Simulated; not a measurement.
# How well the gap of AlAs (F-43m) can be computed, part 2 of 3

The study climbs from cheap functionals to G0W0 on AlAs (F-43m) and then asks what each convergence step is worth.

Density functionals, hybrids, G0W0, plane waves, PAW. Known limits of the many-body steps: not at the basis limit; no spin-orbit coupling.

So far. Step 5 (HSE06+SOC): The gap stands −0.10 eV against HSE06. Step 6 (G0W0, 8×8×8 mesh, 189 empty bands, screening to 150 eV …): The gap on the mesh goes from 1.44 eV to 2.13 eV, a correction of +0.69 eV. Between the two edge states, bare exchange in place of the xc potential would open the gap by 5.33 eV, and correlation takes back 4.64 eV.

In doubt: masses and optical values from hybrid runs of this build are listed as unsure (step 10), which bears on the screening that GW takes from such a start.

## Step 7: G0W0, 8×8×8 mesh, 407 empty bands, screening to 250 eV, hard PAW files

Level of this step: G0W0 on PBE, plane waves, PAW.

Another rung: the empty bands reach about as high as the screening cutoff, so the two stay in balance.

The input, input.yaml:

```yaml
crystal:
  lattice:
    - [0.0, 2.8304, 2.8304]
    - [2.8304, 0.0, 2.8304]
    - [2.8304, 2.8304, 0.0]
  atoms:
    - { symbol: Al, position: [0.0, 0.0, 0.0] }
    - { symbol: As, position: [0.25, 0.25, 0.25] }
kpoints:
  mp_grid: { grid: [8, 8, 8] }
hamiltonian:
  xc: pbe
  pseudopotentials: { kind: paw, source: dft }
scf:
  occupations: { method: fixed }
gw:
  n_empty_bands: 407
  ecut_chi: 250
  qp_bands: [v2, c2]
  qp_kpoints: band_edges
  screening: { model: contour_deformation }
```

The run is started by

```console
dft run input.yaml --threads 3 --pin off --max-ram 92160MiB --backend cuda --events-out ev --progress --plain --runs-dir out --devices 1 --max-vram 13GiB
```

Numbers of over 12 decimals in the logs are rounded to 6 here.

The program printed:

```text
GPUs: using 1 of 1 available (devices: 1).
[...]
GPU FFT provider: cuFFT
GPU libraries: cuBLAS 13.8.2, cuFFT 12.4.0, cuSOLVER 12.3.4
Crystal: 2 atoms, lattice volume = 45.350 Å³
Basis set: ecut = 900 eV, 2733 PW (Γ)
Bands: 17, of which v1, the nominal top of the filled ones, is band 13 counted from 1 (12 counted from 0)
Symmetry: 24 space group operations
[...]
k-points: 29 of 512 (time reversal used)
[...]
1    15     11.6623    -6.7285    -4.4920   -11.3407  0.7618    11.7828    11.7825  root
[...]
28    12      3.9099   -14.8251     2.2921   -11.6770  0.7264     3.0333     3.0540  root
    28    13      4.2641   -14.5471     2.0299   -11.6826  0.7372     3.4121     3.4295  root
    28    14     11.4138    -6.1712    -4.3175   -10.4090  0.7683    11.3342    11.3340  root
    28    15     12.7303    -7.8105    -4.9799   -12.9106  0.7400    12.8508    12.8505  root
[key lines of the parts left out:]
SCF converged after 7 iterations
Free energy (F): -7288.229731 eV
Fermi energy:    7.081323 eV
```

Elapsed: 3.4 min, on 1 × NVIDIA H100 80GB HBM3 (shared by 6 runs) with 3 threads of AMD EPYC 7R13 (Zen 3), shared host; peak memory 2.6 GiB; 6.1 min of CPU time.

This step gave:

```yaml
bands_summed: 420
rpa_eps_infinity_on_this_mesh_eigenvalues: 9.083, 9.083, 9.083
plane_waves_in_the_screening_matrix: 411
g0w0_gap_on_the_mesh: 2.206 eV
k_of_the_valence_top: 0, 0, 0
k_of_the_conduction_bottom: 0, -0.5, -0.5
starting_gap_on_the_mesh: 1.443 eV
least_direct_g0w0_gap_on_the_computed_points: 2.997 eV
```

Against the run with 8×8×8 mesh, 189 empty bands, screening to 150 eV, hard PAW files, the gap moves by +0.07 eV.

## Step 8: G0W0, 8×8×8 mesh, 762 empty bands, screening to 380 eV, hard PAW files

input.yaml, as its differences from that of step 7:

```diff
@@ -16,4 +16,4 @@
 gw:
-  n_empty_bands: 407
-  ecut_chi: 250
+  n_empty_bands: 762
+  ecut_chi: 380
   qp_bands: [v2, c2]
```

The program printed:

```text
GPUs: using 1 of 1 available (devices: 1).
[...]
GPU FFT provider: cuFFT
GPU libraries: cuBLAS 13.8.2, cuFFT 12.4.0, cuSOLVER 12.3.4
Crystal: 2 atoms, lattice volume = 45.350 Å³
Basis set: ecut = 900 eV, 2733 PW (Γ)
Bands: 17, of which v1, the nominal top of the filled ones, is band 13 counted from 1 (12 counted from 0)
Symmetry: 24 space group operations
[...]
k-points: 29 of 512 (time reversal used)
[...]
GPU buffer pool allocated for 64000 grid points (all kernels)
[...]
SCF iter   1: F=—  HF=-7288.397529 eV  |F-HF|=—  |Δ(HF+E_count)|=         —  Δρ=4.41e-2  dr2=6.47e-1  ethr=3.10e-3  ⟨swp⟩=5.0  Hψ=2302  notcnv=0  defer=44
[...]
SCF iter   7: F=-7288.229731 eV  HF=-7288.229731 eV  |F-HF|=2.29e-9  |Δ(HF+E_count)|=   3.11e-7  Δρ=4.05e-6  dr2=5.97e-9  ethr=3.85e-10  ⟨swp⟩=6.9  Hψ=2577  notcnv=0
SCF 1 converged in 7 iterations: F = -7288.229731 eV  dr2 = 5.97e-9
[...]
G₀W₀ screening: q 1/29
[... further progress lines ...]
SCF converged after 7 iterations
Free energy (F): -7288.229731 eV
[...]
Internal energy: -7288.229731 eV  (E = F + TS)
E sigma→0 (E₀):  -7288.229731 eV
Fermi energy:    7.081323 eV
[...]
--- Band table (eV; the first three rows and the last of 29) ---
  k-point 0: bands = [... 9 lower, -4.7869, 7.0813, 7.0813, 7.0813, 9.1340, 11.3803, 11.3803, 11.3803]
  k-point 1: bands = [... 9 lower, -4.6342, 5.6565, 6.9207, 6.9207, 9.8794, 11.6623, 11.6623, 11.7851]
  k-point 2: bands = [... 9 lower, -4.2104, 3.6999, 6.6036, 6.6036, 9.7016, 12.0041, 12.0041, 13.5369]
  k-point 28: bands = [... 9 lower, -2.7899, 2.0003, 3.9099, 4.2641, 11.4138, 12.7303, 12.7959, 13.1505]
[...]
0    12      7.0813   -15.6947     0.8701   -13.9472  0.7718     6.1952     6.2039  root
     0    13      7.0813   -15.6947     0.8701   -13.9472  0.7718     6.1952     6.2039  root
     0    14      9.1340    -9.7225    -4.0533   -13.8353  0.7861     9.1935     9.1934  root
     0    15     11.3803    -6.7150    -4.4022   -11.2272  0.7658    11.4904    11.4902  root
     1    12      6.9207   -15.6269     0.9267   -13.8247  0.7704     6.0362     6.0452  root
     1    13      6.9207   -15.6269     0.9267   -13.8247  0.7704     6.0362     6.0452  root
     1    14      9.8794    -9.1094    -4.1046   -13.2645  0.7806     9.9298     9.9298  root
     1    15     11.6623    -6.7285    -4.5068   -11.3407  0.7617    11.7679    11.7677  root
     2    12      6.6036   -15.5898     1.0622   -13.6483  0.7674     5.7146     5.7243  root
     2    13      6.6036   -15.5898     1.0622   -13.6483  0.7674     5.7146     5.7243  root
     2    14      9.7016    -8.0995    -4.0466   -12.1999  0.7822     9.7555     9.7554  root
     2    15     12.0041    -6.4181    -4.6229   -11.1342  0.7577    12.0974    12.0972  root
     3    12      6.3502   -15.6207     1.1790   -13.5551  0.7648     5.4533     5.4637  root
     3    13      6.3502   -15.6207     1.1790   -13.5551  0.7648     5.4533     5.4637  root
     3    14      9.3573    -8.0406    -3.9418   -12.0181  0.7846     9.3930     9.3929  root
     3    15     11.8899    -5.9551    -4.5460   -10.5773  0.7624    11.9663    11.9662  root
     4    12      6.2581   -15.6422     1.2224   -13.5299  0.7639     5.3576     5.3683  root
     4    13      6.2581   -15.6422     1.2224   -13.5299  0.7639     5.3576     5.3683  root
     4    14      9.2275    -8.0639    -3.9049   -11.9981  0.7853     9.2568     9.2567  root
     4    15     11.7734    -5.8177    -4.4961   -10.3843  0.7650    11.8441    11.8440  root
     5    12      6.5839   -15.4066     1.0447   -13.4890  0.7675     5.7014     5.7109  root
     5    13      6.5839   -15.4066     1.0447   -13.4890  0.7675     5.7014     5.7109  root
     5    14     10.5470    -9.7799    -4.2478   -14.0593  0.7748    10.5786    10.5786  root
     5    15     10.7378    -6.5113    -4.1915   -10.7562  0.7743    10.7912    10.7911  root
[...]
23    12      4.3968   -15.0505     1.9629   -12.2214  0.7380     3.5122     3.5305  root
    23    13      5.5433   -15.1622     1.4707   -12.8078  0.7566     4.6472     4.6598  root
    23    14     10.7566    -7.1497    -4.2834   -11.4384  0.7733    10.7619    10.7619  root
    23    15     11.3356    -6.0298    -4.3609   -10.3956  0.7718    11.3405    11.3405  root
    28    12      3.9099   -14.8251     2.2665   -11.6770  0.7263     3.0064     3.0284  root
    28    13      4.2641   -14.5471     2.0058   -11.6826  0.7371     3.3869     3.4054  root
    28    14     11.4138    -6.1712    -4.3437   -10.4090  0.7682    11.3080    11.3078  root
    28    15     12.7303    -7.8105    -5.0121   -12.9106  0.7400    12.8184    12.8182  root
```

The job ended after 8.7 min (1 × NVIDIA H100 80GB HBM3 (shared by 6 runs) with 3 threads; peak memory 5.4 GiB).

Numbers from this step:

- bands summed: 775
- RPA ε∞ on this mesh (eigenvalues): 9.083, 9.083, 9.083
- plane waves in the screening matrix: 749
- q-points in the mesh: 512
- G0W0 gap on the mesh: 2.236 eV
- k of the valence top: 0, 0, 0
- k of the conduction bottom: 0, -0.5, -0.5
- starting gap on the mesh: 1.443 eV
- Z at the valence top: 0.7718
- Z at the conduction bottom: 0.7918
- least direct G0W0 gap on the computed points: 2.990 eV

Against the run with 8×8×8 mesh, 407 empty bands, screening to 250 eV, hard PAW files, the gap moves by +0.03 eV.

Limits: finite bands, cutoff and mesh; no spin-orbit coupling. v1 is the top filled band, c1 the lowest empty one. The levels before and after the correction (eV, zero at the valence-band top of each column):

```csv
,conduction bottom,valence top
Kohn-Sham,1.44,0.00
G0W0,2.24,0.00
```

```csv
,level,occupation,energy (eV)
Kohn-Sham,Γ v2-v1,2,0.000
Kohn-Sham,Γ c1,0,2.053
Kohn-Sham,Γ c2,0,4.299
Kohn-Sham,(0 -0.5 -0.5) v2-v1,2,-2.169
Kohn-Sham,(0 -0.5 -0.5) c1,0,1.443
Kohn-Sham,(0 -0.5 -0.5) c2,0,2.302
G0W0,Γ v2-v1,2,0.000
G0W0,Γ c1,0,2.990
G0W0,Γ c2,0,5.286
G0W0,(0 -0.5 -0.5) v2-v1,2,-2.195
G0W0,(0 -0.5 -0.5) c1,0,2.236
G0W0,(0 -0.5 -0.5) c2,0,3.155
```

The parts of the quasiparticle energy at the two band edges (eV; QP = start + Σx + Σc − Vxc):

| run | edge | start | Σx | Σc | Vxc | Z | QP |
| --- | --- | --- | --- | --- | --- | --- | --- |
| 202 bands | valence top | 7.08 | -15.69 | 1.03 | -13.95 | 0.77 | 6.36 |
| 202 bands | conduction bottom | 8.52 | -5.57 | -3.61 | -9.15 | 0.79 | 8.49 |
| 420 bands | valence top | 7.08 | -15.69 | 0.92 | -13.95 | 0.77 | 6.25 |
| 420 bands | conduction bottom | 8.52 | -5.57 | -3.65 | -9.15 | 0.79 | 8.45 |
| 775 bands | valence top | 7.08 | -15.69 | 0.87 | -13.95 | 0.77 | 6.20 |
| 775 bands | conduction bottom | 8.52 | -5.57 | -3.66 | -9.15 | 0.79 | 8.44 |

## Step 9: G0W0@PBE, 10×10×10 mesh, 189 empty bands, screening to 150 eV, hard PAW files

A second mesh at equal bands and cutoff isolates the sampling error. Bands and cutoff differ from the step before, so it is read against an earlier run that matches them.

input.yaml, as its differences from that of step 8:

```diff
@@ -9,3 +9,3 @@
 kpoints:
-  mp_grid: { grid: [8, 8, 8] }
+  mp_grid: { grid: [10, 10, 10] }
 hamiltonian:
@@ -16,4 +16,4 @@
 gw:
-  n_empty_bands: 762
-  ecut_chi: 380
+  n_empty_bands: 189
+  ecut_chi: 150
   qp_bands: [v2, c2]
```

The program printed:

```text
GPUs: using 1 of 1 available (devices: 1).
[...]
GPU FFT provider: cuFFT
GPU libraries: cuBLAS 13.8.2, cuFFT 12.4.0, cuSOLVER 12.3.4
Crystal: 2 atoms, lattice volume = 45.350 Å³
Basis set: ecut = 900 eV, 2733 PW (Γ)
Bands: 17, of which v1, the nominal top of the filled ones, is band 13 counted from 1 (12 counted from 0)
Symmetry: 24 space group operations
[...]
k-points: 47 of 1000 (time reversal used)
[...]
1    15     11.5717    -6.7399    -4.4112   -11.3134  0.7634    11.7344    11.7340  root
[...]
34    12      4.8103   -15.1070     1.8483   -12.4993  0.7459     4.0392     4.0509  root
    34    13      5.7922   -15.3134     1.4948   -13.0547  0.7597     5.0198     5.0283  root
    34    14     10.4974    -7.6986    -4.1082   -11.9360  0.7757    10.6268    10.6265  root
    34    15     11.3077    -5.7274    -4.2667   -10.0517  0.7728    11.3654    11.3653  root
[key lines of the parts left out:]
SCF converged after 7 iterations
Free energy (F): -7288.231104 eV
Fermi energy:    7.080411 eV
```

Elapsed: 4.1 min, on 1 × NVIDIA H100 80GB HBM3 (shared by 6 runs) with 3 threads; peak memory 1.9 GiB; 7.6 min of CPU time.

Numbers from this step:

```yaml
bands_summed: 202
rpa_eps_infinity_on_this_mesh_eigenvalues: 8.761, 8.761, 8.761
plane_waves_in_the_screening_matrix: 169
g0w0_gap_on_the_mesh: 2.133 eV
k_of_the_valence_top: 0, 0, 0
k_of_the_conduction_bottom: 0, -0.5, -0.5
starting_gap_on_the_mesh: 1.444 eV
least_direct_g0w0_gap_on_the_computed_points: 3.011 eV
```

Against the run with 8×8×8 mesh, 189 empty bands, screening to 150 eV, hard PAW files, the gap moves by +0.002 eV.

## Step 10: G0W0@HSE06, 8×8×8 mesh, 407 empty bands, screening to 250 eV, hard PAW files

One-shot GW remembers its start. Another functional's orbitals and levels show by how much. Bands and cutoff differ from the step before, so it is read against an earlier run that matches them.

This step: G0W0 on HSE06, plane waves, PAW.

input.yaml, the sections that differ from step 9:

```yaml
kpoints:
  mp_grid: { grid: [8, 8, 8] }
hamiltonian:
  xc: hse06
  pseudopotentials: { kind: paw, source: dft }
gw:
  n_empty_bands: 407
  ecut_chi: 250
  qp_bands: [v2, c2]
  qp_kpoints: band_edges
  screening: { model: contour_deformation }
# crystal, scf: as in step 9
```

The program printed:

```text
GPUs: using 1 of 1 available (devices: 1).
[...]
GPU FFT provider: cuFFT
GPU libraries: cuBLAS 13.8.2, cuFFT 12.4.0, cuSOLVER 12.3.4
Crystal: 2 atoms, lattice volume = 45.350 Å³
Basis set: ecut = 900 eV, 2733 PW (Γ)
Bands: 17, of which v1, the nominal top of the filled ones, is band 13 counted from 1 (12 counted from 0)
Symmetry: 24 space group operations
[...]
k-points: 29 of 512 (time reversal used)
[...]
1    14     10.3005    -8.7028    -4.0006   -12.6123  0.8029    10.2095    10.2094  root
     1    15     12.0965    -6.5512    -4.2752   -10.7387  0.7875    12.0090    12.0088  root
[...]
28    12      3.1744   -14.8538     2.0219   -12.4156  0.7569     2.7547     2.7581  root
    28    13      3.5870   -14.6260     1.8052   -12.3977  0.7658     3.1609     3.1638  root
    28    14     11.7280    -5.9173    -4.1397    -9.8469  0.7932    11.5186    11.5180  root
    28    15     13.2880    -7.5472    -4.7144   -12.1175  0.7695    13.1444    13.1440  root
[key lines of the parts left out:]
Free energy (F): -7289.968572 eV
Fermi energy:    6.635720 eV
```

Elapsed: 6.2 min, on 1 × NVIDIA H100 80GB HBM3 (shared by 6 runs) with 3 threads; peak memory 7.9 GiB; 11 min of CPU time.

Numbers from this step:

* bands summed: 420
* RPA ε∞ on this mesh (eigenvalues): 7.025, 7.025, 7.025
* plane waves in the screening matrix: 411
* G0W0 gap on the mesh: 2.497 eV
* k of the valence top: 0, 0, 0
* k of the conduction bottom: 0, -0.5, -0.5
* starting gap on the mesh: 2.075 eV
* least direct G0W0 gap on the computed points: 3.396 eV

Against the run with 8×8×8 mesh, 407 empty bands, screening to 250 eV, hard PAW files on PBE, the gap moves by +0.29 eV, while the start moved by +0.63 eV.

[end of part 2 of 3]

[Paths, hosts, dates, memory and timing lines, banners, echoed tables and standing remarks are left out of the program output.]

[Logs are printed without paths, hosts, clocks, repeated set-up lines and the standing remarks that a program may print on its own settings, such as how far it seeks lower states.]

[Runs of the session that timed out or met a known fault of the program may be left out.]

[Cells called generated may have been cut or substituted from an entry of the Crystallography Open Database or the Materials Project.]

[Hosts, paths, dates, database ids (printed as entryN), source tags and the programs' standing remarks are cut or masked in the printed files.]
